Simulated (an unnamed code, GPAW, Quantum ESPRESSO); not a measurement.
# Monolayer MgCl2: surface electronic structure, part 9 of 9

Aim: the bands that angle-resolved photoemission would see on monolayer MgCl2, and the vacuum level.

unnamed code, Quantum ESPRESSO 7.5 and GPAW 26.7.0; DFT, LDA, plane-wave PAW, default files, scalar-relativistic (the session's first sound run).

So far. Step 4 (Layer-resolved bands, DOS and potential): The largest force component on a free atom is 0.048 eV/Å, a little over the usual target of 0.03 eV/Å.

## Step 10: GPAW with atomic orbitals (continued)

Level of this step: DFT, LDA, PAW datasets of GPAW, numerical atomic orbitals (LCAO), scalar-relativistic (GPAW).

Peaks of A(k,E) at the labelled points: for each region the eleven nearest the zero at most, each over 6 % of that point's highest, and the highest may be left out; weight and spread sum the levels within three half widths or 0.3 eV, so near peaks share levels. Peaks of the spectral function, the first 40 of 43 rows:

```csv
point,weight on,E (eV),A (1/eV),weight near the peak,rms spread of levels (eV)
M,total,-3.25,1.682,1,0
M,total,-1.99,1.917,1,0
M,total,-1.03,3.908,3,0.144
M,total,-0.43,2.022,3,0.285
M,top,-3.25,0.533,0.315,0
M,top,-1.99,0.724,0.388,0
M,top,-1.03,1.167,0.929,0.149
M,top,-0.43,0.764,0.961,0.298
M,middle,-3.25,0.355,0.214,0
M,middle,-1.97,0.203,0.084,0
M,middle,-1.03,1.071,0.752,0.116
Γ,total,-1.57,3.86,3,0.136
Γ,total,-0.67,2.152,3,0.269
Γ,total,-0.11,3.439,3,0.269
Γ,total,5.35,1.656,1,0
Γ,total,6.37,1.655,1,0
Γ,top,-1.57,1.333,0.998,0.13
Γ,top,-0.67,0.671,1.065,0.254
Γ,top,-0.11,1.311,1.065,0.254
Γ,top,5.35,0.442,0.262,0
Γ,top,6.37,0.639,0.391,0
Γ,middle,-1.81,0.7,0.614,0.144
Γ,middle,-1.61,0.669,0.614,0.144
Γ,middle,-0.69,0.498,0.456,0.281
Γ,middle,-0.13,0.362,0.456,0.281
Γ,middle,5.33,0.458,0.284,0
Γ,middle,6.35,0.173,0.098,0
X,total,-3.07,1.68,1,0
X,total,-1.77,2.067,2,0.205
X,total,-1.39,2.197,3,0.405
X,total,-0.79,2.329,3,0.384
X,total,-0.47,2.363,3,0.328
X,total,-0.03,2.02,2,0.224
X,top,-3.07,0.949,0.585,0
X,top,-1.79,0.456,0.252,0.022
X,top,-0.43,0.783,1.217,0.277
X,top,-0.01,1.346,1.099,0.203
X,middle,-3.07,0.337,0.2,0
X,middle,-1.79,0.483,0.388,0.193
X,middle,-1.41,0.347,0.388,0.193
```

From the valence-band maximum. Planar mean, electrostatic potential against z:

```
z (Å)  planar mean, electrostatic potential (eV)
  0.0                                       8.14
  0.5                                       8.14
  1.0                                       8.14
  1.5                                       8.14
  2.0                                       8.14
  2.5                                       8.14
  3.0                                       8.14
  3.5                                       8.14
  4.0                                       8.14
  4.5                                       8.14
  5.0                                       8.14
  5.5                                       8.13
  6.0                                       8.03
  6.5                                       7.35
  7.0                                       3.74
  7.5                                      -5.98
  8.0                                      -1.33
  8.5                                     -0.221
  9.0                                      -1.05
  9.5                                      0.110
 10.0                                      -6.25
 10.5                                      0.945
 11.0                                       6.72
 11.5                                       7.92
 12.0                                       8.11
 12.5                                       8.14
 13.0                                       8.14
 13.5                                       8.14
 14.0                                       8.14
 14.5                                       8.14
 15.0                                       8.14
 15.5                                       8.14
 16.0                                       8.14
 16.5                                       8.14
 17.0                                       8.14
 17.5                                       8.14
```

The DOS has structure finer than the step of the table below, so its rows give means over 0.5 eV, whole bins alone (the curve runs from -14.4 to 7.93 eV). Peaks (eV: height): -12.67: 11.7, -2.97: 3.44, -1.57: 7.63, -0.87: 7.66, -0.17: 6.71, 7.53: 2.70.

DOS against E, zero at the valence-band maximum; means over each step:

```
E (eV)  DOS (states/eV/cell)
 -14.0                     0
 -13.5                0.0369
 -13.0                  3.84
 -12.5                  4.13
 -12.0                     0
 -11.5                     0
 -11.0                     0
 -10.5                     0
 -10.0                     0
  -9.5                     0
  -9.0                     0
  -8.5                     0
  -8.0                     0
  -7.5                     0
  -7.0                     0
  -6.5                     0
  -6.0                     0
  -5.5                     0
  -5.0                     0
  -4.5                     0
  -4.0                     0
  -3.5                 0.125
  -3.0                  2.29
  -2.5                  1.05
  -2.0                  3.09
  -1.5                  5.37
  -1.0                  3.90
  -0.5                  4.62
   0.0                  3.56
   0.5               0.00144
   1.0                     0
   1.5                     0
   2.0                     0
   2.5                     0
   3.0                     0
   3.5                     0
   4.0                     0
   4.5                     0
   5.0                0.0123
   5.5                 0.330
   6.0                 0.481
   6.5                  1.24
   7.0                  1.25
   7.5                  1.93
```

Levels are drawn here with a half width of 0.2 eV, so heights of A(k,E) don't compare between steps with other widths.

## Step 11: One cell, several programs

Each program ran the same cell and functional with its own potentials and basis. Levels are from each run's zero of energy. The LCAO run uses a double-zeta polarised basis, which isn't converged: its levels can miss those of plane waves by tenths of an eV or more, filled ones included.

```csv
quantity,unnamed code,QE,GPAW,GPAW LCAO
"ionisation potential, upper face (eV)",8.21,8.22,8.21,8.14
level at M (eV),-1.78,-1.78,-1.78,-1.99
level at M (eV),-1.37,-1.37,-1.37,-1.32
level at M (eV),-0.90,-0.90,-0.90,-1.01
level at M (eV),-0.39,-0.39,-0.39,-0.41
level at Γ (eV),-1.77,-1.77,-1.77,-1.84
level at Γ (eV),-1.37,-1.37,-1.37,-1.55
level at Γ (eV),-0.63,-0.63,-0.63,-0.68
level at Γ (eV),-0.06,-0.06,-0.06,-0.11
level at X (eV),-1.20,-1.20,-1.20,-1.38
level at X (eV),-0.76,-0.76,-0.76,-0.80
level at X (eV),-0.39,-0.39,-0.39,-0.45
level at X (eV),0.00,0.00,0.00,0.00
```

## Step 12: Outcome

| Property | Result |
| --- | --- |
| ionisation potential | 8.21 eV |
| electron affinity (Kohn–Sham) | 3.03 eV |

What this shows: The valence top of monolayer MgCl2 lies 8.21 eV below the vacuum and the lowest empty level 3.03 eV. The gap on the path is indirect, from X to Γ. The scalar-relativistic gap is 0.67 eV wider than in the crystal as given, the usual direction, since the bands that disperse along the stacking narrow in few sheets; relaxation of the sheet may add to it. At 21.2 eV the valence spectrum has its highest listed peaks within 10.8 eV at 0.5 eV (Cl 3p) and 1.4 eV (Cl 3p). At 1486.7 eV the valence spectrum has its highest listed peaks within 13 eV at 0.6 eV (Cl 3p), 1.4 eV (Cl 3p) and 12.6 eV (Cl 3s). The shell named is the one with most of the intensity, cross sections included, not always the one with most states there. In the main run, from 1486.7 eV towards hard X-rays the Cl 3s share grows by 31 points, as its cross section falls more slowly with photon energy than those of the shells it gains on. The plane-wave programs agree on the ionisation potential, upper face to 0.01 eV. Over the 12 levels in this table, those of QE differ from the unnamed code's by 0.001 eV on average and 0.002 eV at most, matching each to the nearest level within 0.3 eV. Over the 12 levels in this table, those of GPAW differ from the unnamed code's by 0.001 eV on average and 0.003 eV at most, matching each to the nearest level within 0.3 eV. Over the 12 levels in this table, those of GPAW LCAO differ from the unnamed code's by 0.086 eV on average and 0.210 eV at most, matching each to the nearest level within 0.3 eV. The structure comes from a computed Materials Project entry, not from a measurement. The in-plane lattice is the parent's, not this functional's own, and band edges are sensitive to such strain. The affinity uses the Kohn–Sham gap, which is too small, so the true affinity is lower and the true ionisation potential usually higher.

Wall times in the study that this comes from, which may hold more runs than are used here (MgCl2, 3 atoms), on shared hosts:

| program | run | level | k-mesh | cutoff | hardware | wall time |
| --- | --- | --- | --- | --- | --- | --- |
| unnamed code | SCF, states at listed k-points, fields at the nuclei and DOS | LDA | 8×8×1 | 420 eV | 4 threads of Intel Xeon Platinum 8488C (Sapphire Rapids) | 5.2 s |

Each time is that of one step. Some steps read the files of earlier runs, which need not all be listed here.

[Logs are printed without paths, hosts, clocks, repeated set-up lines and the standing remarks that a program may print on its own settings, such as how far it seeks lower states.]

[Hosts, paths, dates, database ids (printed as entryN), source tags and the programs' standing remarks are cut or masked in the printed files.]

[Maps of the electrostatic potential energy from the unnamed code leave out the sawtooth potential of an applied field or a dipole correction, so their vacuum need not be flat; work functions include it.]
